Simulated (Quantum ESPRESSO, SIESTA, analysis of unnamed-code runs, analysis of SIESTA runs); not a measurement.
# V_F in MgF2 (P4_2/mnm): how far do the levels depend on the basis, the mesh and the program? (SIESTA and Quantum ESPRESSO), part 4 of 6

Question: at which Fermi levels does V_F in MgF2 (P4_2/mnm) change its charge, and how much of the answer depends on the basis, the mesh and the program? The model is a cell of 72 host atoms with 1 F taken out.

SIESTA and Quantum ESPRESSO ; SIESTA numerical-orbital DFT, PBEsol, DZP basis, PseudoDojo 0.4.1 potentials converted to PSML; charged supercells in a uniform background, point-charge correction with alignment at far sites.

So far. Step 7 (SIESTA, PBEsol, DZP, mesh 300 Ry, energy shift 0.002 …): Against the first level the gap goes from 6.66 to 6.66 eV, and the level that moves most, (0/−1), from 6.08 to 6.07 eV.

**8. SIESTA, PBEsol, SZP, mesh 300 Ry, energy shift 0.005 Ry, with orbitals at the vacancy, k = ¼**

Level of this step: SIESTA numerical-orbital DFT, PBEsol, SZP basis, PseudoDojo 0.4.1 potentials converted to PSML; single point of a defect supercell at fixed charge in a uniform background (SIESTA).

The basis is cut down to SZP on the same structures. It is cheaper, and shows which numbers a minimal description loses first.

Input file defect.fdf:

```
SystemName                      Mg24F47
SystemLabel                     defect
NumberOfSpecies                 3
NumberOfAtoms                   72
%block ChemicalSpeciesLabel
  1   12 Mg
  2    9 F
  3   -9 F_ghost
%endblock ChemicalSpeciesLabel
LatticeConstant                 1.0 Ang
%block LatticeVectors
     9.236844000     0.000000000     0.000000000
     0.000000000     9.236844000     0.000000000
     0.000000000     0.000000000     9.294456000
%endblock LatticeVectors
AtomicCoordinatesFormat         Fractional
%block AtomicCoordinatesAndAtomicSpecies
     0.250094513     0.249066348     0.166417593  1
    -0.001278142     0.001173020    -0.000143311  1
     0.347847490     0.346126556    -0.000123730  2
[... 6 atom lines left out ...]
     0.403413763     0.098843393     0.499997525  2
[... 5 atom lines left out ...]
     0.403101536     0.097934533     0.835647186  2
[... 9 atom lines left out ...]
    -0.000041789     0.500465094     0.332943316  1
[... 21 atom lines left out ...]
     0.748757801     0.251111202     0.831817914  1
[... 13 atom lines left out ...]
     0.847603684     0.848892977     0.333220793  2
[... 5 atom lines left out ...]
     0.847508305     0.848888322     0.666710564  2
[... 3 atom lines left out ...]
     0.402068390     0.597931610     0.500000000  3
%endblock AtomicCoordinatesAndAtomicSpecies
%block kgrid.MonkhorstPack
    1   0   0  0.25
    0   1   0  0.25
    0   0   1  0.25
%endblock kgrid.MonkhorstPack
XC.Functional                   GGA
XC.Authors                      PBEsol
PAO.BasisSize                   SZP
PAO.EnergyShift                 0.005 Ry
Mesh.Cutoff                     300 Ry
NetCharge                       -1.0
OccupationFunction              FD
ElectronicTemperature           0.01 eV
MaxSCFIterations                150
SCF.MustConverge                true
SCF.Mixer.Method                Pulay
SCF.Mixer.Weight                0.2
SCF.Mixer.History               10
SCF.DM.Tolerance                1.0e-4
SCF.H.Tolerance                 1.0e-3 eV
WriteForces                     true
Charge.Mulliken                 end
SaveRho                         true
SaveElectrostaticPotential      true
Charge.Hirshfeld                end
Charge.Voronoi                  end
```

Started as:

```
$ OMP_NUM_THREADS=1 siesta defect.fdf > defect.out
```

What it wrote:

```text
Version         : 5.4.2

                           ***********************
                           *  WELCOME TO SIESTA  *
                           ***********************

[...]
reinit: Reading from file defect.fdf

reinit: -----------------------------------------------------------------------
reinit: System Name: Mg24F47
reinit: -----------------------------------------------------------------------
reinit: System Label: defect
reinit: -----------------------------------------------------------------------

initatom: Reading input for the pseudopotentials and atomic orbitals ----------
Species number:   1 Atomic number:   12 Label: Mg
Species number:   2 Atomic number:    9 Label: F
Species number:   3 Atomic number:   -9 Label: F_ghost (floating PAOs)

[... pseudopotential checks and orbital generation ...]

prinput: Basis input

PAO.BasisType split

%block ChemicalSpeciesLabel
    1   12 Mg                      # Species index, atomic number, species label
    2    9 F                       # Species index, atomic number, species label
    3   -9 F_ghost                 # Species index, atomic number, species label
%endblock ChemicalSpeciesLabel

%block PAO.Basis                 # Define Basis set
# WARNING: This information might be incomplete!
Mg                    4                    # Species label, number of l-shells
 n=2   0   1                         # n, l, Nzeta
   2.491
   1.000
 n=3   0   1                         # n, l, Nzeta
   7.764
[...]
n=2   1   1                         # n, l, Nzeta
[...]
n=3   1   1                         # n, l, Nzeta
[...]
F                     2                    # Species label, number of l-shells
 n=2   0   1                         # n, l, Nzeta
[...]
(Free)E + p*V (eV/cell)   -70223.2727
Target enthalpy (eV/cell)   -70228.8221
[...]
siesta: Final energy (eV):
siesta:  Band Struct. =  -16171.660753
siesta:       Kinetic =   43545.643431
siesta:       Hartree =   23136.171319
siesta:         Exch. =  -11427.277931
siesta:         Corr. =    -758.604504
siesta:   Exch.-corr. =  -12185.882435
siesta:  Ion-electron =  -91276.559156
siesta:       Ion-ion =  -33448.195241
siesta:         Total =  -70228.822083
siesta:         Fermi =      -1.833214
[...]
siesta: Atomic forces (eV/Ang):
siesta:      1   -0.019564   -0.017040   -0.017254
siesta:      2   -0.028914    0.026701    0.005195
siesta:      3    0.035897    0.037984    0.004387
[...]
siesta:     71    0.025558   -0.031500   -0.008822
siesta:     72   -0.008359    0.008979    0.000261
siesta: ----------------------------------------
siesta:    Tot    0.022548   -0.018941    0.004351
[...]
siesta: Stress tensor (static) (eV/Ang**3):
siesta:    -0.002104   -0.003225   -0.000166
siesta:    -0.003225   -0.002056   -0.000208
siesta:    -0.000166   -0.000208   -0.016834
[...]
siesta: Cell volume =        792.996360 Ang**3
[...]
siesta: Pressure (static):
siesta:                Solid            Molecule  Units
siesta:           0.00007622          0.00008640  Ry/Bohr**3
siesta:           0.00699795          0.00793319  eV/Ang**3
siesta:          11.21194852         12.71036630  kBar
[...]
mulliken: Qtot =      570.000

Mulliken Atomic Populations:
Atom #   charge [q] valence [e]  Species
     1     0.874512    9.125488  Mg
     2     0.881861    9.118139  Mg
     3    -0.449402    7.449402  F
     4    -0.450451    7.450451  F
     5    -0.450165    7.450165  F
[...]
7     0.898674    9.101326  Mg
[...]
66     0.874473    9.125527  Mg
    67     0.540754    9.459246  Mg
[...]
70    -0.440720    7.440720  F
    71    -0.449267    7.449267  F
    72     6.971055    0.028945  F_ghost
 Total     6.000000

[...]
Job completed
```

On the kept structures the largest force at this level is 0.19 eV/Å, so they are not at rest here, and a relaxation would lower the states by unlike amounts.

By state, in eV; the first energy still holds the atoms taken out or put in:

| charge | moment (μB) | energy over the host, electrons at the valence top | point-charge term | potential shift at far sites | its spread | correction |
| --- | --- | --- | --- | --- | --- | --- |
| −1 | 0 | 677.143 | 0.410 | 0.073 | 0.065 | 0.336 |
| 0 | 1 | 672.172 | 0.000 | - | - | 0.000 |
| +1 | 0 | 667.202 | 0.410 | -0.027 | 0.090 | 0.383 |

Against the first level the gap goes from 6.66 to 5.95 eV, and the level that moves most, (0/−1), from 6.08 to 5.31 eV; counted from the conduction bottom it moves by 0.06 eV, so it follows the conduction band more closely, by this count alone (no common zero is set between the two levels of method).

**9. SIESTA, PBEsol, TZP, mesh 300 Ry, energy shift 0.005 Ry, with orbitals at the vacancy, k = ¼**

The basis is enlarged to TZP on the same structures. If the levels stay put, the first basis was large enough for them.

defect.fdf: that of step 8 with these lines changed.

```diff
@@ -42,3 +42,3 @@
 XC.Authors                      PBEsol
-PAO.BasisSize                   SZP
+PAO.BasisSize                   TZP
 PAO.EnergyShift                 0.005 Ry
```

What it wrote:

```text
Version         : 5.4.2

                           ***********************
                           *  WELCOME TO SIESTA  *
                           ***********************

[...]
reinit: Reading from file defect.fdf

reinit: -----------------------------------------------------------------------
reinit: System Name: Mg24F47
reinit: -----------------------------------------------------------------------
reinit: System Label: defect
reinit: -----------------------------------------------------------------------

initatom: Reading input for the pseudopotentials and atomic orbitals ----------
Species number:   1 Atomic number:   12 Label: Mg
Species number:   2 Atomic number:    9 Label: F
Species number:   3 Atomic number:   -9 Label: F_ghost (floating PAOs)

[... pseudopotential checks and orbital generation ...]

prinput: Basis input

PAO.BasisType split

%block ChemicalSpeciesLabel
    1   12 Mg                      # Species index, atomic number, species label
    2    9 F                       # Species index, atomic number, species label
    3   -9 F_ghost                 # Species index, atomic number, species label
%endblock ChemicalSpeciesLabel

%block PAO.Basis                 # Define Basis set
# WARNING: This information might be incomplete!
Mg                    4                    # Species label, number of l-shells
 n=2   0   1                         # n, l, Nzeta
   2.491
   1.000
 n=3   0   3                         # n, l, Nzeta
   7.764      5.512      6.204
   1.000      1.000      1.000
 n=2   1   1                         # n, l, Nzeta
   2.793
   1.000
 n=3   1   1                         # n, l, Nzeta
   7.764
   1.000
F                     2                    # Species label, number of l-shells
[...]
(Free)E + p*V (eV/cell)   -70255.1412
Target enthalpy (eV/cell)   -70253.8267
[...]
siesta: Final energy (eV):
siesta:  Band Struct. =  -16505.762263
siesta:       Kinetic =   42947.701018
siesta:       Hartree =   22807.668126
siesta:         Exch. =  -11347.285828
siesta:         Corr. =    -756.895045
siesta:   Exch.-corr. =  -12104.180872
siesta:  Ion-electron =  -90456.819722
siesta:       Ion-ion =  -33448.195241
siesta:         Total =  -70253.826691
siesta:         Fermi =      -2.279627
[...]
siesta: Atomic forces (eV/Ang):
siesta:      1    0.003444   -0.001346   -0.000185
siesta:      2   -0.012251    0.009947    0.004777
siesta:      3    0.005544    0.011483    0.000630
[...]
siesta:     71    0.005098   -0.007480   -0.001459
siesta:     72   -0.019966    0.019928    0.000514
siesta: ----------------------------------------
siesta:    Tot    0.018790   -0.014679    0.005396
[...]
siesta: Stress tensor (static) (eV/Ang**3):
siesta:     0.001275   -0.003251   -0.000109
siesta:    -0.003251    0.001419   -0.000149
siesta:    -0.000109   -0.000149    0.002278
[...]
siesta: Cell volume =        792.996360 Ang**3
[...]
siesta: Pressure (static):
siesta:                Solid            Molecule  Units
siesta:          -0.00001805         -0.00001272  Ry/Bohr**3
siesta:          -0.00165762         -0.00116809  eV/Ang**3
siesta:          -2.65579378         -1.87147947  kBar
[...]
mulliken: Qtot =      570.000

Mulliken Atomic Populations:
Atom #   charge [q] valence [e]  Species
     1     1.065152    8.934848  Mg
     2     1.070630    8.929370  Mg
     3    -0.543092    7.543092  F
     4    -0.544465    7.544465  F
     5    -0.545281    7.545281  F
[...]
7     1.091550    8.908450  Mg
[...]
66     1.065107    8.934893  Mg
    67     0.732817    9.267183  Mg
[...]
70    -0.534269    7.534269  F
    71    -0.541771    7.541771  F
    72     6.850693    0.149307  F_ghost
 Total     6.000000

[...]
Job completed
```

On the kept structures the largest force at this level is 0.07 eV/Å, so they are close to rest here too.

By state, in eV; the first energy still holds the atoms taken out or put in:

| charge | moment (μB) | energy over the host, electrons at the valence top | point-charge term | potential shift at far sites | its spread | correction |
| --- | --- | --- | --- | --- | --- | --- |
| −1 | 0 | 678.203 | 0.410 | 0.071 | 0.065 | 0.339 |
| 0 | 1 | 672.469 | 0.000 | - | - | 0.000 |
| +1 | 0 | 666.935 | 0.410 | -0.019 | 0.089 | 0.390 |

Against the first level the gap goes from 6.66 to 6.67 eV, and the level that moves most, (+1/0), from 5.17 to 5.14 eV.

**10. SIESTA, PBEsol, DZP, mesh 300 Ry, energy shift 0.005 Ry, without orbitals at the vacancy, k = ¼**

Basis functions at the vacant site are taken away. Electrons trapped in a vacancy have no atom to sit on, so a basis that only follows atoms may describe them poorly.

Input file defect.fdf:

```
SystemName                      Mg24F47
SystemLabel                     defect
NumberOfSpecies                 2
NumberOfAtoms                   71
%block ChemicalSpeciesLabel
  1   12 Mg
  2    9 F
%endblock ChemicalSpeciesLabel
LatticeConstant                 1.0 Ang
%block LatticeVectors
     9.236844000     0.000000000     0.000000000
     0.000000000     9.236844000     0.000000000
     0.000000000     0.000000000     9.294456000
%endblock LatticeVectors
AtomicCoordinatesFormat         Fractional
%block AtomicCoordinatesAndAtomicSpecies
     0.250094513     0.249066348     0.166417593  1
    -0.001278142     0.001173020    -0.000143311  1
[... 6 atom lines left out ...]
     0.349414908     0.342246767     0.329515466  2
[... 5 atom lines left out ...]
     0.350272885     0.341304887     0.669927320  2
[... 9 atom lines left out ...]
     0.270347210     0.729671736     0.500142881  1
[... 21 atom lines left out ...]
     0.599535296     0.399680021     0.499612672  2
[... 13 atom lines left out ...]
     0.489333911     0.510863667     0.342187321  1
[... 5 atom lines left out ...]
     0.489266897     0.510773160     0.657107958  1
[... 3 atom lines left out ...]
     0.598837330     0.902253302     0.834060864  2
%endblock AtomicCoordinatesAndAtomicSpecies
%block kgrid.MonkhorstPack
    1   0   0  0.25
    0   1   0  0.25
    0   0   1  0.25
%endblock kgrid.MonkhorstPack
XC.Functional                   GGA
XC.Authors                      PBEsol
PAO.BasisSize                   DZP
PAO.EnergyShift                 0.005 Ry
Mesh.Cutoff                     300 Ry
NetCharge                       -1.0
OccupationFunction              FD
ElectronicTemperature           0.01 eV
MaxSCFIterations                150
SCF.MustConverge                true
SCF.Mixer.Method                Pulay
SCF.Mixer.Weight                0.2
SCF.Mixer.History               10
SCF.DM.Tolerance                1.0e-4
SCF.H.Tolerance                 1.0e-3 eV
WriteForces                     true
Charge.Mulliken                 end
SaveRho                         true
SaveElectrostaticPotential      true
Charge.Hirshfeld                end
Charge.Voronoi                  end
```

What it wrote:

```text
Version         : 5.4.2

                           ***********************
                           *  WELCOME TO SIESTA  *
                           ***********************

[...]
reinit: Reading from file defect.fdf

reinit: -----------------------------------------------------------------------
reinit: System Name: Mg24F47
reinit: -----------------------------------------------------------------------
reinit: System Label: defect
reinit: -----------------------------------------------------------------------

initatom: Reading input for the pseudopotentials and atomic orbitals ----------
Species number:   1 Atomic number:   12 Label: Mg
Species number:   2 Atomic number:    9 Label: F

[... pseudopotential checks and orbital generation ...]

prinput: Basis input

PAO.BasisType split

%block ChemicalSpeciesLabel
    1   12 Mg                      # Species index, atomic number, species label
    2    9 F                       # Species index, atomic number, species label
%endblock ChemicalSpeciesLabel

%block PAO.Basis                 # Define Basis set
# WARNING: This information might be incomplete!
Mg                    4                    # Species label, number of l-shells
 n=2   0   1                         # n, l, Nzeta
   2.491
   1.000
 n=3   0   2                         # n, l, Nzeta
   7.764      5.512
   1.000      1.000
 n=2   1   1                         # n, l, Nzeta
   2.793
   1.000
 n=3   1   1                         # n, l, Nzeta
   7.764
   1.000
F                     2                    # Species label, number of l-shells
 n=2   0   2                         # n, l, Nzeta
   3.462      2.100
   1.000      1.000
 n=2   1   2 P   1                   # n, l, Nzeta, Polarization, NzetaPol
   4.300      2.583
   1.000      1.000
[...]
(Free)E + p*V (eV/cell)   -70251.5009
Target enthalpy (eV/cell)   -70251.4496
[...]
siesta: Final energy (eV):
siesta:  Band Struct. =  -16514.475667
siesta:       Kinetic =   42942.239245
siesta:       Hartree =   22795.997635
siesta:         Exch. =  -11346.158006
siesta:         Corr. =    -756.805793
siesta:   Exch.-corr. =  -12102.963798
siesta:  Ion-electron =  -90438.527392
siesta:       Ion-ion =  -33448.195241
siesta:         Total =  -70251.449552
siesta:         Fermi =      -2.697299
[...]
siesta: Atomic forces (eV/Ang):
siesta:      1    0.003392   -0.004774   -0.001227
siesta:      2   -0.014448    0.012029    0.004795
siesta:      3    0.001492    0.007554    0.000448
[...]
siesta:     70   -0.006973    0.007047    0.009344
siesta:     71   -0.000321   -0.003074   -0.003300
siesta: ----------------------------------------
siesta:    Tot    0.021273   -0.017420    0.003757
[...]
siesta: Stress tensor (static) (eV/Ang**3):
siesta:     0.000338   -0.002834   -0.000104
siesta:    -0.002834    0.000471   -0.000146
siesta:    -0.000104   -0.000146   -0.000615
[...]
siesta: Cell volume =        792.996360 Ang**3
[...]
siesta: Pressure (static):
siesta:                Solid            Molecule  Units
siesta:          -0.00000071         -0.00000132  Ry/Bohr**3
siesta:          -0.00006480         -0.00012108  eV/Ang**3
siesta:          -0.10382313         -0.19399057  kBar
[...]
mulliken: Qtot =      570.000

Mulliken Atomic Populations:
Atom #   charge [q] valence [e]  Species
     1     1.182635    8.817365  Mg
     2     1.187826    8.812174  Mg
     3    -0.602202    7.602202  F
     4    -0.604674    7.604674  F
     5    -0.604242    7.604242  F
[...]
7     1.235510    8.764490  Mg
[...]
66     1.182482    8.817518  Mg
    67     0.719885    9.280115  Mg
[...]
70    -0.587500    7.587500  F
    71    -0.602109    7.602109  F
 Total    -1.000000

[...]
Job completed
```

On the kept structures the largest force at this level is 0.20 eV/Å, so they are not at rest here, and a relaxation would lower the states by unlike amounts.

By state, in eV; the first energy still holds the atoms taken out or put in:

| charge | moment (μB) | energy over the host, electrons at the valence top | point-charge term | potential shift at far sites | its spread | correction |
| --- | --- | --- | --- | --- | --- | --- |
| −1 | 0 | 678.359 | 0.410 | 0.074 | 0.066 | 0.335 |
| 0 | 1 | 672.609 | 0.000 | - | - | 0.000 |
| +1 | 0 | 667.001 | 0.410 | -0.016 | 0.090 | 0.393 |

Against the first level the gap goes from 6.66 to 6.66 eV, and the level that moves most, (+1/0), from 5.17 to 5.21 eV.

[end of part 4 of 6]

[Logs are printed without paths, hosts, clocks, repeated set-up lines and the standing remarks that a program may print on its own settings, such as how far it seeks lower states.]

[Hosts, paths, dates, database ids (printed as entryN), source tags and the programs' standing remarks are cut or masked in the printed files.]

[For some hosts the program warned that the k-mesh of the response run may be too coarse for force constants and the static dielectric constant; such warnings are not shown here.]

[Charge tables in the logs are Mulliken or Hirshfeld populations, whose sizes and signs can differ; where basis functions stand at a vacancy, SIESTA counts their charge against the missing atom's valence.]

[In relaxation paths of CP2K, step 0 can be the structure after the first move, since the trajectory file begins there, and the last row can be the final structure solved once more.]

[This study's Quantum ESPRESSO runs used version 7.5.]
